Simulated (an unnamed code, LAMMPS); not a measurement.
# Which site? Cu in place of Zn in amorphous 30In2O3-33ZnO-37SnO2 (mol %) (98 atoms)

Aim: make Cu in place of Zn at several sites of amorphous 30In2O3-33ZnO-37SnO2 (mol %) (98 atoms), relax each, and compare their energies.

Program: the unnamed code. Level of theory: Kohn-Sham DFT, PBE, PAW (set soft_2), plane waves. Results are calculated unless marked as measured.

**1. The structure**

The cell holds 98 atoms: 18 In, 10 Zn, 11 Sn and 59 O. Its edges and angles: a = 10.945 Å, b = 10.945 Å, c = 10.945 Å, α = 90.0°, β = 90.0°, γ = 90.0°. 98 atoms (18 Sc, 10 Zn, 11 Sn, 59 O) placed at random at 4.81 g/cm³, melted at 5000 K for 10 ps at fixed volume with the Morse and Coulomb pair potential with partial charges (Pedone, Malavasi, Menziani, Cormack and Segre, J. Phys. Chem. B 110, 11780 (2006)). Quenched from 5000 K to 300 K at 100 K/ps and fixed volume, held 10 ps at zero pressure, then minimised at fixed cell. Then Sc was replaced by In and the cell scaled by 1.022 (the potential has no terms for the new elements, so the cell is a start for a DFT relaxation).

Limits known from the start: The quench rate of 100 K/ps far exceeds what a furnace or splat quench reaches, so expect more defects and frozen-in strain than in a real sample. The network of bonds at the start is that of the classical potential that made the cell, and needn't be the one that DFT or experiment would give. Sampling is at Γ alone, for a cell whose shortest periodic width is 11 Å.

**2. Single point at the start**

The forces at the start show how far the geometry lies from a minimum of this functional.

input.yaml

```yaml
crystal:
  lattice:
    - [10.94523, 0.0, 0.0]
    - [0.0, 10.94523, 0.0]
    - [0.0, 0.0, 10.94523]
  atoms:
    - { symbol: In, position: [0.11217, 0.32183, 0.31642] }
    - { symbol: In, position: [0.0817, 0.67943, 0.66143] }
    - { symbol: In, position: [0.78885, 0.76146, 0.84019] }
    - { symbol: In, position: [0.51588, 0.60874, 0.64774] }
    - { symbol: In, position: [0.28129, 0.1117, 0.50801] }
    - { symbol: In, position: [0.76989, 0.47351, 0.83519] }
    - { symbol: In, position: [0.29518, 0.47671, 0.82362] }
    - { symbol: In, position: [0.59426, 0.61966, 0.31998] }
    - { symbol: In, position: [0.50912, 0.18262, 0.3575] }
    - { symbol: In, position: [0.80404, 0.1191, 0.45635] }
    - { symbol: In, position: [0.54033, 0.97803, 0.9277] }
    - { symbol: In, position: [0.02479, 0.96778, 0.65896] }
    - { symbol: In, position: [0.77642, 0.20029, 0.72396] }
    - { symbol: In, position: [0.03843, 0.25954, 0.94826] }
    - { symbol: In, position: [0.30634, 0.11734, 0.12265] }
    - { symbol: In, position: [0.32196, 0.76821, 0.44247] }
    - { symbol: In, position: [0.49317, 0.66722, 0.00029] }
    - { symbol: In, position: [0.28556, 0.10653, 0.8061] }
    - { symbol: Zn, position: [0.81265, 0.75735, 0.10156] }
    - { symbol: Zn, position: [0.33126, 0.79959, 0.75149] }
    - { symbol: Zn, position: [0.25895, 0.79869, 0.13463] }
    - { symbol: Zn, position: [0.03864, 0.63953, 0.31253] }
    - { symbol: Zn, position: [0.51292, 0.30327, 0.60174] }
    - { symbol: Zn, position: [0.81473, 0.86058, 0.36963] }
    - { symbol: Zn, position: [0.81765, 0.08221, 0.18566] }
    - { symbol: Zn, position: [0.80129, 0.03599, 0.92678] }
    - { symbol: Zn, position: [0.89328, 0.48146, 0.15998] }
    - { symbol: Zn, position: [0.60085, 0.40843, 0.13485] }
    - { symbol: Sn, position: [0.0395, 0.95981, 0.0356] }
    - { symbol: Sn, position: [0.02509, 0.35938, 0.66167] }
    - { symbol: Sn, position: [0.0648, 0.6133, 0.98666] }
    - { symbol: Sn, position: [0.80259, 0.38662, 0.39678] }
    - { symbol: Sn, position: [0.57207, 0.93188, 0.61769] }
    - { symbol: Sn, position: [0.81819, 0.67232, 0.56787] }
    - { symbol: Sn, position: [0.09434, 0.95505, 0.33873] }
    - { symbol: Sn, position: [0.53186, 0.27403, 0.88419] }
    - { symbol: Sn, position: [0.30757, 0.46004, 0.48755] }
    - { symbol: Sn, position: [0.56744, 0.90934, 0.22058] }
    - { symbol: Sn, position: [0.33473, 0.43188, 0.14177] }
    - { symbol: O, position: [0.88161, 0.27868, 0.55723] }
    - { symbol: O, position: [0.94675, 0.9409, 0.22039] }
    - { symbol: O, position: [0.65985, 0.38755, 0.96883] }
    - { symbol: O, position: [0.42164, 0.64461, 0.82601] }
    - { symbol: O, position: [0.46963, 0.30608, 0.20602] }
    - { symbol: O, position: [0.6588, 0.13788, 0.8694] }
    - { symbol: O, position: [0.14442, 0.36787, 0.52311] }
    - { symbol: O, position: [0.46572, 0.04547, 0.50652] }
    - { symbol: O, position: [0.25421, 0.45938, 0.30908] }
    - { symbol: O, position: [0.89767, 0.60779, 0.89144] }
    - { symbol: O, position: [0.22472, 0.93107, 0.4665] }
    - { symbol: O, position: [0.48814, 0.5561, 0.15627] }
    - { symbol: O, position: [0.15319, 0.1414, 0.36025] }
    - { symbol: O, position: [0.4092, 0.95974, 0.78471] }
    - { symbol: O, position: [0.1541, 0.33658, 0.80331] }
    - { symbol: O, position: [0.1602, 0.84322, 0.71356] }
    - { symbol: O, position: [0.44384, 0.04875, 0.23784] }
    - { symbol: O, position: [0.46736, 0.55958, 0.45379] }
    - { symbol: O, position: [0.93309, 0.72876, 0.43187] }
    - { symbol: O, position: [0.65212, 0.27861, 0.43934] }
    - { symbol: O, position: [0.95329, 0.53453, 0.62449] }
    - { symbol: O, position: [0.73019, 0.46497, 0.23927] }
    - { symbol: O, position: [0.64712, 0.88322, 0.79096] }
    - { symbol: O, position: [0.97102, 0.45332, 0.32916] }
    - { symbol: O, position: [0.86124, 0.22398, 0.30416] }
    - { symbol: O, position: [0.1541, 0.09019, 0.94465] }
    - { symbol: O, position: [0.22233, 0.62734, 0.53723] }
    - { symbol: O, position: [0.95806, 0.65154, 0.14408] }
    - { symbol: O, position: [0.39104, 0.45982, 0.65843] }
    - { symbol: O, position: [0.92704, 0.12282, 0.03825] }
    - { symbol: O, position: [0.90125, 0.33043, 0.80396] }
    - { symbol: O, position: [0.7004, 0.61929, 0.71542] }
    - { symbol: O, position: [0.01321, 0.42708, 0.03645] }
    - { symbol: O, position: [0.44727, 0.78316, 0.60035] }
    - { symbol: O, position: [0.2134, 0.28301, 0.14039] }
    - { symbol: O, position: [0.16328, 0.11007, 0.65736] }
    - { symbol: O, position: [0.12596, 0.79653, 0.00347] }
    - { symbol: O, position: [0.90921, 0.06885, 0.77226] }
    - { symbol: O, position: [0.14532, 0.58991, 0.81546] }
    [... 14 atom lines left out ...]
    - { symbol: O, position: [0.66786, 0.98785, 0.07779] }
    - { symbol: O, position: [0.69692, 0.07378, 0.60608] }
    - { symbol: O, position: [0.95352, 0.99351, 0.47447] }
    - { symbol: O, position: [0.88462, 0.87511, 0.96681] }
    - { symbol: O, position: [0.69745, 0.8136, 0.5248] }
    - { symbol: O, position: [0.6777, 0.69501, 0.98674] }
kpoints:
  mp_grid: { grid: [1, 1, 1] }
hamiltonian:
  xc: pbe
scf:
  occupations: { method: gaussian, width: 0.025 }
output:
  forces: true
```

Launch:

```sh
dft run input.yaml --threads 4 --pin off --max-ram 8192MiB --backend cpu --events-out ev --progress --plain --runs-dir out
```

Numbers of over 12 decimals in the logs are rounded to 6 here.

What it wrote:

```text
Engine: dft, x86_64-unknown-linux-gnu
Pseudopotentials: kind: paw
Pseudopotential: In, paw, valence charge 13, recommended cutoff 420 eV (normal), In.paw
Pseudopotential: Zn, paw, valence charge 12, recommended cutoff 420 eV (normal), Zn.paw
Pseudopotential: Sn, paw, valence charge 14, recommended cutoff 420 eV (normal), Sn.paw
Pseudopotential: O, paw, valence charge 6, recommended cutoff 420 eV (normal), O.paw
Functional definition: PBE
  parameter kappa = 0.804
  parameter beta = 0.066725
  exchange = pbe_x(kappa = kappa, mu = beta*pi^2/3)
  correlation = pbe_c(beta = beta)
Crystal: 98 atoms, lattice volume = 1311.217 Å³
Basis set: ecut = 420 eV, 25677 PW (Γ), exchange–correlation on 150×150×150 points (8 copies of the dense FFT grid, shifted against one another)
Bands: 529, of which v1, the nominal top of the filled ones, is band 431 counted from 1 (430 counted from 0)
Symmetry: 1 space group operations
Space group: P1 (ITA 1), of the structure as read, at distance tolerance 1.1e-4 Å
k-points: 1
Non-local potential: In, projectors of the file, l = 0: 2, l = 1: 2, l = 2: 2, l = 3: 2
Non-local potential: Zn, projectors of the file, l = 0: 2, l = 1: 2, l = 2: 3, l = 3: 1
Non-local potential: Sn, projectors of the file, l = 0: 2, l = 1: 2, l = 2: 2, l = 3: 2
Non-local potential: O, projectors of the file, l = 0: 2, l = 1: 2, l = 2: 1
PAW form: soft (Blöchl's): semilocal exchange-correlation on the pseudo side does not see the compensation charge
PAW one-centre angular grid: In, 590 points (default); XC on 64 Gauss nodes
PAW one-centre angular grid: Zn, 590 points (default); XC on 64 Gauss nodes
PAW one-centre angular grid: Sn, 590 points (default); XC on 64 Gauss nodes
PAW one-centre angular grid: O, 110 points (default); XC on 64 Gauss nodes
Initial density: superposition of atomic densities (neutral atoms: chi_scale 0, normalization atom), corrected by the library's trained network
Initial wavefunctions: pseudopotential atomic-orbital guess
Functional: x = pbe(κ = 0.804, μ = 0.219515), c = pbe(β = 0.066725)
SCF iter   1: F=—  HF=-233686.100470 eV  |F-HF|=—  |Δ(HF+E_count)|=         —  Δρ=2.49e-3  dr2=8.13e-2  ethr=1.77e-3  ⟨swp⟩=6.0  Hψ=2192  notcnv=0  defer=17
preconditioner: auto → Resta (q_TF=auto, 2.544 Å⁻¹)  ε∞=4.6  [insulator: Δε(μ)=0.393 eV  Ē_g=15.908 eV  σ=0.025 eV  W_gap=1.00  n_scr=364 (ndim 8)  ℏωp=30.1 eV  f_vac=0.057  D(μ)=0.00/eV (n_scr^D=0)  ε∞_Penn≈4.6]
SCF iter   2: F=—  HF=-233686.102702 eV  |F-HF|=—  |Δ(HF+E_count)|=   2.23e-3  Δρ=1.36e-3  dr2=1.71e-2  ethr=9.43e-6  ⟨swp⟩=2.0  Hψ=992  notcnv=0  defer=91
SCF iter   3: F=—  HF=-233686.103723 eV  |F-HF|=—  |Δ(HF+E_count)|=   1.02e-3  Δρ=6.03e-4  dr2=5.88e-3  ethr=1.98e-6  ⟨swp⟩=3.0  Hψ=773  notcnv=0  defer=62
automatic band count: iteration 3 solves 500 bands in place of 529: the levels show a gap, and the empty bands left out lie too high to hold charge; the band table lists the bands solved (type scf.n_extra_bands for more)
SCF iter   4: F=—  HF=-233686.104319 eV  |F-HF|=—  |Δ(HF+E_count)|=   5.95e-4  Δρ=1.84e-4  dr2=4.72e-4  ethr=6.82e-7  ⟨swp⟩=2.0  Hψ=665  notcnv=0  defer=62
SCF iter   5: F=—  HF=-233686.104419 eV  |F-HF|=—  |Δ(HF+E_count)|=   1.00e-4  Δρ=1.17e-4  dr2=1.77e-4  ethr=5.48e-8  ⟨swp⟩=2.0  Hψ=813  notcnv=0  defer=62
SCF iter   6: F=—  HF=-233686.104428 eV  |F-HF|=—  |Δ(HF+E_count)|=   9.05e-6  Δρ=3.82e-5  dr2=1.91e-5  ethr=2.05e-8  ⟨swp⟩=2.0  Hψ=796  notcnv=0  defer=62
SCF iter   7: F=—  HF=-233686.102148 eV  |F-HF|=—  |Δ(HF+E_count)|=   2.28e-3  Δρ=2.25e-5  dr2=6.49e-6  ethr=2.22e-9  ⟨swp⟩=3.0  Hψ=815  notcnv=0  defer=62
SCF iter   8: F=—  HF=-233686.102150 eV  |F-HF|=—  |Δ(HF+E_count)|=   1.77e-6  Δρ=6.83e-6  dr2=7.02e-7  ethr=7.53e-10  ⟨swp⟩=2.0  Hψ=788  notcnv=0  defer=62
SCF iter   9: F=—  HF=-233686.102150 eV  |F-HF|=—  |Δ(HF+E_count)|=   6.18e-7  Δρ=4.36e-6  dr2=2.44e-7  ethr=8.15e-11  ⟨swp⟩=2.0  Hψ=814  notcnv=0  defer=62
SCF iter  10: F=-233686.102151 eV  HF=-233686.102151 eV  |F-HF|=6.52e-9  |Δ(HF+E_count)|=   7.85e-8  Δρ=1.67e-6  dr2=3.91e-8  ethr=1.16e-11  ⟨swp⟩=4.0  Hψ=1589  notcnv=0
SCF 1 converged in 10 iterations: F = -233686.102151 eV  dr2 = 3.91e-8
  greatest PAW one-centre occupation: 0.996 electrons in one spin orbital (limit 2), on the Sn atom at site 33 (counted from 0), in its partial waves of l = 2
SCF converged after 10 iterations
Free energy (F): -233686.102151 eV
Harris-Foulkes:  -233686.102151 eV  (|F-HF|=6.52e-9)
Internal energy: -233686.102151 eV  (E = F + TS)
E sigma→0 (E₀):  -233686.102151 eV
Fermi energy:    8.018319 eV
--- Per-component energies (eV) ---
  E_band       = -1149.850954
  E_kinetic    = 18078.259188
  E_local      = -67657.992838  (includes V_loc(G=0)·N_el)
  E_nonlocal   = 15393.428453
  E_hartree    = 28857.376844
  E_xc         = -13715.277769
  E_vxc        = -8814.870383  (∫ρ·V_xc dr)
  E_paw        = -148161.634511  (= ΣΔE_a)
  E_vpaw       = -15863.556176  (= ΣTr[D̂ρ^β])
  E_aug_tail   = 0.139308  (compensation charges beyond the density's cutoff)
  E_ewald      = -66480.400825
  E_smearing   = -0.000000  (= −TS)
  E_closure    = 0.000000  (closes the sum)
  Σ components = -233686.102151   (vs F -233686.102151, Δ=0.00e0)
--- Forces (eV/Å), atoms counted from 1 ---
  atom   1  In    -0.45599140    -0.65145928     0.08241468
  atom   2  In    -0.05519770    -0.46834638    -0.07693286
  atom   3  In    -0.32944976     0.15665666    -0.49957755
  atom   4  In     0.56396547     0.02887844    -0.11113214
  atom   5  In    -0.38537754     0.05188172     0.29411259
  atom   6  In     0.02205850     0.21692926     0.26436966
  atom   7  In    -0.20182143     0.10534134     0.46284093
  atom   8  In     0.02659522     0.25090022     0.32156217
  atom   9  In     0.85570873     0.02341069    -0.71452578
  atom  10  In     0.03960857    -0.19298038     0.01263968
  atom  11  In    -0.13415676    -0.42211685     0.02382264
  atom  12  In    -0.32570885     0.24826626    -0.07288120
  atom  13  In    -0.17230444    -0.18020616    -0.38010538
  atom  14  In     0.14476475     0.33655909     0.06920880
[...]
atom  97  O     -0.21146871     0.06197288    -0.28251375
  atom  98  O      0.62167039    -0.08297537     0.19281876
  max |Σ_I F_I| component: 7.34e-5 eV/Å
```

Elapsed: 20 s, on 4 threads of Intel Xeon Platinum 8488C (Sapphire Rapids), shared host; peak memory 2.3 GiB; 54 s of CPU time.

The r.m.s. force at the start is 0.31 eV/Å.

**3. Relaxation**

With the cell held, the atoms are moved downhill towards a nearby minimum.

input.yaml

```yaml
crystal:
  lattice:
    - [10.94523, 0.0, 0.0]
    - [0.0, 10.94523, 0.0]
    - [0.0, 0.0, 10.94523]
  atoms:
    [... the 98 atom lines of step 2 ...]
kpoints:
  mp_grid: { grid: [1, 1, 1] }
hamiltonian:
  xc: pbe
scf:
  occupations: { method: gaussian, width: 0.025 }
output:
  forces: true
relax:
  f_tol: 0.05
  max_steps: 120
```

What it wrote:

```text
[...]
Crystal: 98 atoms, lattice volume = 1311.217 Å³
Basis set: ecut = 420 eV, 25677 PW (Γ), exchange–correlation on 150×150×150 points (8 copies of the dense FFT grid, shifted against one another)
Bands: 529, of which v1, the nominal top of the filled ones, is band 431 counted from 1 (430 counted from 0)
Symmetry: 1 space group operations
[...]
k-points: 1
[...]
SCF iter   1: F=—  HF=-233686.100470 eV  |F-HF|=—  |Δ(HF+E_count)|=         —  Δρ=2.49e-3  dr2=8.13e-2  ethr=1.77e-3  ⟨swp⟩=6.0  Hψ=2192  notcnv=0  defer=17
[...]
SCF iter   6: F=-233686.102142 eV  HF=-233686.102140 eV  |F-HF|=1.17e-6  |Δ(HF+E_count)|=   2.34e-5  Δρ=3.83e-5  dr2=1.92e-5  ethr=7.25e-9  ⟨swp⟩=2.0  Hψ=1746  notcnv=0
SCF 1 converged in 6 iterations: F = -233686.102142 eV  dr2 = 1.92e-5
[...]
relax step   1: F+E_penalty+E_count = -233686.10214156 eV  Δ(F+E_penalty+E_count) = +0.000e0 eV  max|allowed force component| = 8.556e-1 eV/Å  Δτ_max = 0.0000 Å  (6 SCF iters, dr2 threshold 6.25e-5 eV, accepted)
[...]
relax step   2: F+E_penalty+E_count = -233687.14554689 eV  Δ(F+E_penalty+E_count) = -1.043e0 eV  max|allowed force component| = 4.369e-1 eV/Å  Δτ_max = 0.1363 Å  (8 SCF iters, dr2 threshold 4.58e-5 eV, accepted)
[...]
relax step   3: F+E_penalty+E_count = -233687.40774656 eV  Δ(F+E_penalty+E_count) = -2.622e-1 eV  max|allowed force component| = 2.595e-1 eV/Å  Δτ_max = 0.0531 Å  (7 SCF iters, dr2 threshold 1.19e-5 eV, accepted)
relax step   4: F+E_penalty+E_count = -233687.80757326 eV  Δ(F+E_penalty+E_count) = -3.998e-1 eV  max|allowed force component| = 2.845e-1 eV/Å  Δτ_max = 0.2000 Å  (9 SCF iters, dr2 threshold 1.76e-5 eV, accepted)
relax step   5: F+E_penalty+E_count = -233688.06447318 eV  Δ(F+E_penalty+E_count) = -2.569e-1 eV  max|allowed force component| = 1.388e-1 eV/Å  Δτ_max = 0.2000 Å  (8 SCF iters, dr2 threshold 2.85e-5 eV, accepted)
relax step   6: F+E_penalty+E_count = -233688.07024620 eV  Δ(F+E_penalty+E_count) = -5.773e-3 eV  max|allowed force component| = 2.943e-1 eV/Å  Δτ_max = 0.1911 Å  (9 SCF iters, dr2 threshold 4.59e-6 eV, accepted)
relax step   7: F+E_penalty+E_count = -233688.17409499 eV  Δ(F+E_penalty+E_count) = -1.038e-1 eV  max|allowed force component| = 1.229e-1 eV/Å  Δτ_max = 0.1207 Å  (7 SCF iters, dr2 threshold 2.06e-5 eV, accepted)
relax step   8: F+E_penalty+E_count = -233688.18913607 eV  Δ(F+E_penalty+E_count) = -1.504e-2 eV  max|allowed force component| = 4.362e-2 eV/Å  Δτ_max = 0.0510 Å  (8 SCF iters, dr2 threshold 2.63e-6 eV, accepted)
[...]
relax step   9: F+E_penalty+E_count = -233688.18913632 eV  Δ(F+E_penalty+E_count) = -2.509e-7 eV  max|allowed force component| = 4.348e-2 eV/Å  Δτ_max = 0.0000 Å  (4 SCF iters, accepted)
SCF converged after 4 iterations
Free energy (F): -233688.189136 eV
[...]
Internal energy: -233688.189136 eV  (E = F + TS)
E sigma→0 (E₀):  -233688.189136 eV
Fermi energy:    8.033601 eV
[...]
--- Forces (eV/Å), atoms counted from 1 ---
  atom   1  In     0.00403225    -0.01062390     0.01503461
  atom   2  In     0.00091036     0.01074934    -0.00576290
  atom   3  In     0.02423008    -0.00008834    -0.01296112
  atom   4  In     0.00414992    -0.01527298    -0.00172534
  atom   5  In    -0.01564141     0.00326496     0.00126068
  atom   6  In     0.02121906    -0.03097265     0.00142368
  atom   7  In    -0.01074498    -0.02586388    -0.01598086
  atom   8  In     0.02155268    -0.00207775     0.00958807
  atom   9  In     0.01372511     0.00093443     0.00957960
  atom  10  In     0.03643238     0.00658668     0.01153802
  atom  11  In    -0.00637810     0.01991185    -0.01418020
  atom  12  In     0.00125697     0.01443168    -0.01231404
  atom  13  In     0.00228018     0.01157483     0.01912337
  atom  14  In    -0.02096575    -0.00263966    -0.04348355
[...]
atom  97  O     -0.01220717     0.00581395     0.00251871
  atom  98  O     -0.01981616     0.00471815     0.00243401
  max |Σ_I F_I| component: 2.68e-5 eV/Å
--- Relaxed structure (9 steps of the walk, 9 accepted, 0 SCFs on fresh bases) ---
  F+E_penalty+E_count = -233688.18913632 eV   max|allowed force component| = 4.348e-2 eV/Å
  atoms:
    - { symbol: In, position: [0.103205, 0.311545, 0.319706] }
    - { symbol: In, position: [0.078985, 0.675225, 0.672236] }
    - { symbol: In, position: [0.786759, 0.770959, 0.824930] }
    - { symbol: In, position: [0.512630, 0.626316, 0.653865] }
[...]
- { symbol: O, position: [0.683860, 0.654598, 0.964827] }
```

Elapsed: 100 s, on 4 threads; peak memory 2.3 GiB.

The relaxation converged after 9 steps, 2.09 eV below its start, with a largest force component of 0.043 eV/Å.

[end of part 1 of 3]

[Logs are printed without paths, hosts, clocks, repeated set-up lines and the standing remarks that a program may print on its own settings, such as how far it seeks lower states.]

[Hosts, paths, dates, database ids (printed as entryN), source tags and the programs' standing remarks are cut or masked in the printed files.]
